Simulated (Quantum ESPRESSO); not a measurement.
# CuS2 (Villamaninite): spin-resolved density of states, part 2 of 2

Where do the states of the two spins of CuS2 (Villamaninite) lie?

Quantum ESPRESSO 7.5; LDA; plane waves with GBRV 1.5 LDA potentials, no spin-orbit coupling.

So far: Starting point; The magnetic state.

## (3) Projected density of states

Level of this step: LDA; plane waves with GBRV 1.5 LDA potentials, no spin-orbit coupling, projections on orthogonalised atomic orbitals (Quantum ESPRESSO).

Input file projwfc.in:

```
&PROJWFC
  prefix = 'pwscf'
  outdir = './tmp'
  filpdos = 'pdos'
  ngauss = 0
  degauss = 0.01
  DeltaE = 0.05
  Emin = 0.32
  Emax = 14.32
/
```

Command:

```sh
> OMP_NUM_THREADS=1 mpirun -n 4 projwfc.x -nk 4 -in projwfc.in > projwfc.out
```

The log of the run:

```text
[banner, memory and clock lines left out]
Program PROJWFC v.7.5 starts

     [... lines left out ...]
     IMPORTANT: XC functional enforced from input :
     Exchange-correlation= PZ
                           (   1   1   0   0   0   0   0)
     Any further DFT definition will be discarded
     Please, verify this is what you really want

     G-vector sticks info

     Gaussian broadening (read from input): ngauss,degauss=   0    0.010000

     Calling projwave ....

  Problem Sizes
  natomwfc =           84
  nbnd     =           83
  nkstot   =           60
  npwx     =         5628
  nkb      =          216

     Atomic states used for projection
     (read from pseudopotential files):

     state #   1: atom   1 (Cu1), wfc  1 (l=0 m= 1)
     state #   2: atom   1 (Cu1), wfc  2 (l=1 m= 1)
     state #   3: atom   1 (Cu1), wfc  2 (l=1 m= 2)
     state #   4: atom   1 (Cu1), wfc  2 (l=1 m= 3)
     state #   5: atom   1 (Cu1), wfc  3 (l=2 m= 1)
     state #   6: atom   1 (Cu1), wfc  3 (l=2 m= 2)
     state #   7: atom   1 (Cu1), wfc  3 (l=2 m= 3)
     state #   8: atom   1 (Cu1), wfc  3 (l=2 m= 4)
     state #   9: atom   1 (Cu1), wfc  3 (l=2 m= 5)
     state #  10: atom   1 (Cu1), wfc  4 (l=0 m= 1)
     state #  11: atom   1 (Cu1), wfc  5 (l=1 m= 1)
     state #  12: atom   1 (Cu1), wfc  5 (l=1 m= 2)
     state #  13: atom   1 (Cu1), wfc  5 (l=1 m= 3)
     state #  14: atom   2 (Cu1), wfc  1 (l=0 m= 1)
     state #  15: atom   2 (Cu1), wfc  2 (l=1 m= 1)
     state #  16: atom   2 (Cu1), wfc  2 (l=1 m= 2)
     state #  17: atom   2 (Cu1), wfc  2 (l=1 m= 3)
     state #  18: atom   2 (Cu1), wfc  3 (l=2 m= 1)
     state #  19: atom   2 (Cu1), wfc  3 (l=2 m= 2)
     state #  20: atom   2 (Cu1), wfc  3 (l=2 m= 3)
     state #  21: atom   2 (Cu1), wfc  3 (l=2 m= 4)
     state #  22: atom   2 (Cu1), wfc  3 (l=2 m= 5)
     state #  23: atom   2 (Cu1), wfc  4 (l=0 m= 1)
     state #  24: atom   2 (Cu1), wfc  5 (l=1 m= 1)
[...]
state #  37: atom   3 (Cu2), wfc  5 (l=1 m= 1)
     state #  38: atom   3 (Cu2), wfc  5 (l=1 m= 2)
     state #  39: atom   3 (Cu2), wfc  5 (l=1 m= 3)
     state #  40: atom   4 (Cu2), wfc  1 (l=0 m= 1)
     state #  41: atom   4 (Cu2), wfc  2 (l=1 m= 1)
     state #  42: atom   4 (Cu2), wfc  2 (l=1 m= 2)
     state #  43: atom   4 (Cu2), wfc  2 (l=1 m= 3)
     state #  44: atom   4 (Cu2), wfc  3 (l=2 m= 1)
     state #  45: atom   4 (Cu2), wfc  3 (l=2 m= 2)
     state #  46: atom   4 (Cu2), wfc  3 (l=2 m= 3)
     state #  47: atom   4 (Cu2), wfc  3 (l=2 m= 4)
     state #  48: atom   4 (Cu2), wfc  3 (l=2 m= 5)
     state #  49: atom   4 (Cu2), wfc  4 (l=0 m= 1)
     state #  50: atom   4 (Cu2), wfc  5 (l=1 m= 1)
     state #  51: atom   4 (Cu2), wfc  5 (l=1 m= 2)
     state #  52: atom   4 (Cu2), wfc  5 (l=1 m= 3)
     state #  53: atom   5 (S  ), wfc  1 (l=0 m= 1)
     state #  54: atom   5 (S  ), wfc  2 (l=1 m= 1)
     state #  55: atom   5 (S  ), wfc  2 (l=1 m= 2)
     state #  56: atom   5 (S  ), wfc  2 (l=1 m= 3)
     state #  57: atom   6 (S  ), wfc  1 (l=0 m= 1)
     state #  58: atom   6 (S  ), wfc  2 (l=1 m= 1)
     state #  59: atom   6 (S  ), wfc  2 (l=1 m= 2)
     state #  60: atom   6 (S  ), wfc  2 (l=1 m= 3)
     state #  61: atom   7 (S  ), wfc  1 (l=0 m= 1)
     state #  62: atom   7 (S  ), wfc  2 (l=1 m= 1)
     state #  63: atom   7 (S  ), wfc  2 (l=1 m= 2)
     state #  64: atom   7 (S  ), wfc  2 (l=1 m= 3)
     state #  65: atom   8 (S  ), wfc  1 (l=0 m= 1)
     state #  66: atom   8 (S  ), wfc  2 (l=1 m= 1)
     state #  67: atom   8 (S  ), wfc  2 (l=1 m= 2)
     state #  68: atom   8 (S  ), wfc  2 (l=1 m= 3)
     state #  69: atom   9 (S  ), wfc  1 (l=0 m= 1)
     state #  70: atom   9 (S  ), wfc  2 (l=1 m= 1)
     state #  71: atom   9 (S  ), wfc  2 (l=1 m= 2)
     state #  72: atom   9 (S  ), wfc  2 (l=1 m= 3)
     state #  73: atom  10 (S  ), wfc  1 (l=0 m= 1)
     state #  74: atom  10 (S  ), wfc  2 (l=1 m= 1)
     state #  75: atom  10 (S  ), wfc  2 (l=1 m= 2)
     state #  76: atom  10 (S  ), wfc  2 (l=1 m= 3)
     state #  77: atom  11 (S  ), wfc  1 (l=0 m= 1)
     state #  78: atom  11 (S  ), wfc  2 (l=1 m= 1)
     state #  79: atom  11 (S  ), wfc  2 (l=1 m= 2)
     state #  80: atom  11 (S  ), wfc  2 (l=1 m= 3)
     state #  81: atom  12 (S  ), wfc  1 (l=0 m= 1)
     state #  82: atom  12 (S  ), wfc  2 (l=1 m= 1)
     state #  83: atom  12 (S  ), wfc  2 (l=1 m= 2)
     state #  84: atom  12 (S  ), wfc  2 (l=1 m= 3)

 [... projections of the bands left out ...]

Lowdin Charges:

     Atom #   1: total charge =  19.3321, s =  2.5941, p =  7.3102, d =  9.4278,
                 spin up      =   9.6660, s =  1.2971,
                 spin up      =   9.6660, p =  3.6551, pz=  1.2184, px=  1.2184, py=  1.2184,
                 spin up      =   9.6660, d =  4.7139, dz2=  0.9277, dxz=  0.9528, dyz=  0.9528, dx2-y2=  0.9277, dxy=  0.9528,
                 spin down    =   9.6660, s =  1.2971,
                 spin down    =   9.6660, p =  3.6551, pz=  1.2184, px=  1.2184, py=  1.2184,
                 spin down    =   9.6660, d =  4.7139, dz2=  0.9277, dxz=  0.9528, dyz=  0.9528, dx2-y2=  0.9277, dxy=  0.9528,
                 polarization =  -0.0000, s = -0.0000, p = -0.0000, d =  0.0000,
     Atom #   2: total charge =  19.3321, s =  2.5941, p =  7.3102, d =  9.4278,
                 spin up      =   9.6660, s =  1.2971,
                 spin up      =   9.6660, p =  3.6551, pz=  1.2184, px=  1.2184, py=  1.2184,
                 spin up      =   9.6660, d =  4.7139, dz2=  0.9277, dxz=  0.9528, dyz=  0.9528, dx2-y2=  0.9277, dxy=  0.9528,
                 spin down    =   9.6660, s =  1.2971,
                 spin down    =   9.6660, p =  3.6551, pz=  1.2184, px=  1.2184, py=  1.2184,
                 spin down    =   9.6660, d =  4.7139, dz2=  0.9277, dxz=  0.9528, dyz=  0.9528, dx2-y2=  0.9277, dxy=  0.9528,
                 polarization =  -0.0000, s = -0.0000, p = -0.0000, d =  0.0000,
     Atom #   3: total charge =  19.3321, s =  2.5941, p =  7.3102, d =  9.4278,
                 spin up      =   9.6660, s =  1.2971,
                 spin up      =   9.6660, p =  3.6551, pz=  1.2184, px=  1.2184, py=  1.2184,
                 spin up      =   9.6660, d =  4.7139, dz2=  0.9277, dxz=  0.9528, dyz=  0.9528, dx2-y2=  0.9277, dxy=  0.9528,
                 spin down    =   9.6661, s =  1.2971,
                 spin down    =   9.6661, p =  3.6551, pz=  1.2184, px=  1.2184, py=  1.2184,
                 spin down    =   9.6661, d =  4.7139, dz2=  0.9277, dxz=  0.9528, dyz=  0.9528, dx2-y2=  0.9277, dxy=  0.9528,
                 polarization =  -0.0000, s =  0.0000, p =  0.0000, d = -0.0000,
     Atom #   4: total charge =  19.3321, s =  2.5941, p =  7.3102, d =  9.4278,
                 spin up      =   9.6660, s =  1.2971,
                 spin up      =   9.6660, p =  3.6551, pz=  1.2184, px=  1.2184, py=  1.2184,
                 spin up      =   9.6660, d =  4.7139, dz2=  0.9277, dxz=  0.9528, dyz=  0.9528, dx2-y2=  0.9277, dxy=  0.9528,
                 spin down    =   9.6661, s =  1.2971,
                 spin down    =   9.6661, p =  3.6551, pz=  1.2184, px=  1.2184, py=  1.2184,
                 spin down    =   9.6661, d =  4.7139, dz2=  0.9277, dxz=  0.9528, dyz=  0.9528, dx2-y2=  0.9277, dxy=  0.9528,
                 polarization =  -0.0000, s =  0.0000, p =  0.0000, d = -0.0000,
     Atom #   5: total charge =   5.6911, s =  1.6608, p =  4.0303, d =  0.0000,
                 spin up      =   2.8455, s =  0.8304,
                 spin up      =   2.8455, p =  2.0151, pz=  0.6717, px=  0.6717, py=  0.6717,
                 spin up      =   2.8455, d =  0.0000, dz2=  0.0000, dxz=  0.0000, dyz=  0.0000, dx2-y2=  0.0000, dxy=  0.0000,
                 spin down    =   2.8456, s =  0.8304,
                 spin down    =   2.8456, p =  2.0152, pz=  0.6717, px=  0.6717, py=  0.6717,
                 spin down    =   2.8456, d =  0.0000, dz2=  0.0000, dxz=  0.0000, dyz=  0.0000, dx2-y2=  0.0000, dxy=  0.0000,
                 polarization =  -0.0000, s = -0.0000, p = -0.0000, d =  0.0000,
     Atom #   6: total charge =   5.6911, s =  1.6608, p =  4.0303, d =  0.0000,
                 spin up      =   2.8455, s =  0.8304,
                 spin up      =   2.8455, p =  2.0151, pz=  0.6717, px=  0.6717, py=  0.6717,
                 spin up      =   2.8455, d =  0.0000, dz2=  0.0000, dxz=  0.0000, dyz=  0.0000, dx2-y2=  0.0000, dxy=  0.0000,
                 spin down    =   2.8456, s =  0.8304,
                 spin down    =   2.8456, p =  2.0152, pz=  0.6717, px=  0.6717, py=  0.6717,
                 spin down    =   2.8456, d =  0.0000, dz2=  0.0000, dxz=  0.0000, dyz=  0.0000, dx2-y2=  0.0000, dxy=  0.0000,
                 polarization =  -0.0000, s = -0.0000, p = -0.0000, d =  0.0000,
     Atom #   7: total charge =   5.6911, s =  1.6608, p =  4.0303, d =  0.0000,
                 spin up      =   2.8456, s =  0.8304,
                 spin up      =   2.8456, p =  2.0152, pz=  0.6717, px=  0.6717, py=  0.6717,
                 spin up      =   2.8456, d =  0.0000, dz2=  0.0000, dxz=  0.0000, dyz=  0.0000, dx2-y2=  0.0000, dxy=  0.0000,
                 spin down    =   2.8455, s =  0.8304,
                 spin down    =   2.8455, p =  2.0151, pz=  0.6717, px=  0.6717, py=  0.6717,
                 spin down    =   2.8455, d =  0.0000, dz2=  0.0000, dxz=  0.0000, dyz=  0.0000, dx2-y2=  0.0000, dxy=  0.0000,
                 polarization =   0.0000, s =  0.0000, p =  0.0000, d =  0.0000,
     Atom #   8: total charge =   5.6911, s =  1.6608, p =  4.0303, d =  0.0000,
                 spin up      =   2.8456, s =  0.8304,
                 spin up      =   2.8456, p =  2.0152, pz=  0.6717, px=  0.6717, py=  0.6717,
                 spin up      =   2.8456, d =  0.0000, dz2=  0.0000, dxz=  0.0000, dyz=  0.0000, dx2-y2=  0.0000, dxy=  0.0000,
                 spin down    =   2.8455, s =  0.8304,
                 spin down    =   2.8455, p =  2.0151, pz=  0.6717, px=  0.6717, py=  0.6717,
                 spin down    =   2.8455, d =  0.0000, dz2=  0.0000, dxz=  0.0000, dyz=  0.0000, dx2-y2=  0.0000, dxy=  0.0000,
                 polarization =   0.0000, s =  0.0000, p =  0.0000, d =  0.0000,
     Atom #   9: total charge =   5.6911, s =  1.6608, p =  4.0303, d =  0.0000,
                 spin up      =   2.8455, s =  0.8304,
                 spin up      =   2.8455, p =  2.0151, pz=  0.6717, px=  0.6717, py=  0.6717,
                 spin up      =   2.8455, d =  0.0000, dz2=  0.0000, dxz=  0.0000, dyz=  0.0000, dx2-y2=  0.0000, dxy=  0.0000,
                 spin down    =
```

Wall time 5.1 s (4 MPI ranks of Arm Neoverse V1, shared host); peak memory 0.45 GiB.

The density of states has structure finer than the step of the table below, so its rows give means over 0.5 eV, whole bins alone (the curve runs from -9.00 to 5.05 eV). Peaks (eV: height): up -4.50: 7.64, -2.70: 29.2, -1.40: 6.91, 2.40: 6.69; down -4.50: 7.64, -2.70: 29.2, -1.40: 6.91, 2.40: 6.69; Cu1 d up -2.70: 6.65, -1.40: 1.03; Cu1 d down -2.70: 6.65, -1.40: 1.03; S5 p up -6.95: 0.455, -6.50: 0.469, -4.50: 0.601, 2.40: 0.549.

Gaussian broadening of 0.136 eV on the SCF mesh. Table of density of states by energy, zero at the Fermi level; means over each step; values in states/eV/cell:

```tsv
energy (eV)	up	down	Cu1 d up	Cu1 d down	S5 p up	S5 p down
-8.0	0	0	0	0	0	0
-7.5	0.0340	0.0340	1.9e-4	1.9e-4	0.00337	0.00337
-7.0	2.99	2.99	0.0200	0.0200	0.292	0.292
-6.5	4.09	4.09	0.0516	0.0516	0.386	0.386
-6.0	2.87	2.87	0.0585	0.0585	0.263	0.263
-5.5	3.44	3.44	0.102	0.102	0.305	0.305
-5.0	3.75	3.75	0.187	0.187	0.314	0.314
-4.5	6.28	6.28	0.418	0.418	0.496	0.496
-4.0	3.40	3.40	0.404	0.405	0.183	0.183
-3.5	6.82	6.82	0.833	0.833	0.338	0.338
-3.0	11.4	11.4	2.27	2.27	0.202	0.202
-2.5	15.9	15.9	3.39	3.39	0.186	0.186
-2.0	3.10	3.10	0.271	0.271	0.183	0.183
-1.5	3.87	3.87	0.588	0.588	0.142	0.142
-1.0	2.65	2.65	0.308	0.308	0.143	0.143
-0.5	3.85	3.85	0.373	0.373	0.246	0.246
0.0	3.35	3.35	0.263	0.263	0.249	0.249
0.5	1.75	1.75	0.129	0.129	0.139	0.139
1.0	0.397	0.397	0.0252	0.0252	0.0360	0.0360
1.5	0.0461	0.0461	0.00199	0.00199	0.00441	0.00441
2.0	0.928	0.928	0.00700	0.00700	0.0781	0.0781
2.5	5.13	5.13	0.0439	0.0439	0.428	0.428
3.0	1.90	1.90	0.0131	0.0131	0.174	0.174
3.5	0.0796	0.0796	1.2e-4	1.2e-4	0.00444	0.00444
4.0	1.94	1.94	0.00557	0.00557	0.0475	0.0475
4.5	3.61	3.61	0.00953	0.00953	0.112	0.112
```

## (4) What came out

| Property | Result |
| --- | --- |
| state | non-magnetic |

What this shows: Distinct peaks of the density of states (up) stand at -4.50, -2.70, -1.40, -0.55 and 2.40 eV; the one at -2.70 eV is strongest. These are Kohn–Sham states without spin–orbit coupling, on the mesh of the self-consistent run. No Hubbard term acts here. In such compounds local and semilocal functionals without one often delocalise the d electrons, and can shrink or lose moments and miss the size, sign and order of the couplings.

[Logs and program files are shortened in this print: banners, set-up blocks, solver, clock and traceback lines can be left out without a mark of their own.]

[Logs are printed without paths, hosts, clocks, repeated set-up lines and the standing remarks that a program may print on its own settings, such as how far it seeks lower states.]

[Hosts, paths, dates, database ids (printed as entryN), source tags and the programs' standing remarks are cut or masked in the printed files.]

[Where a cell is said to come from a database of computed structures, the database is the Materials Project.]
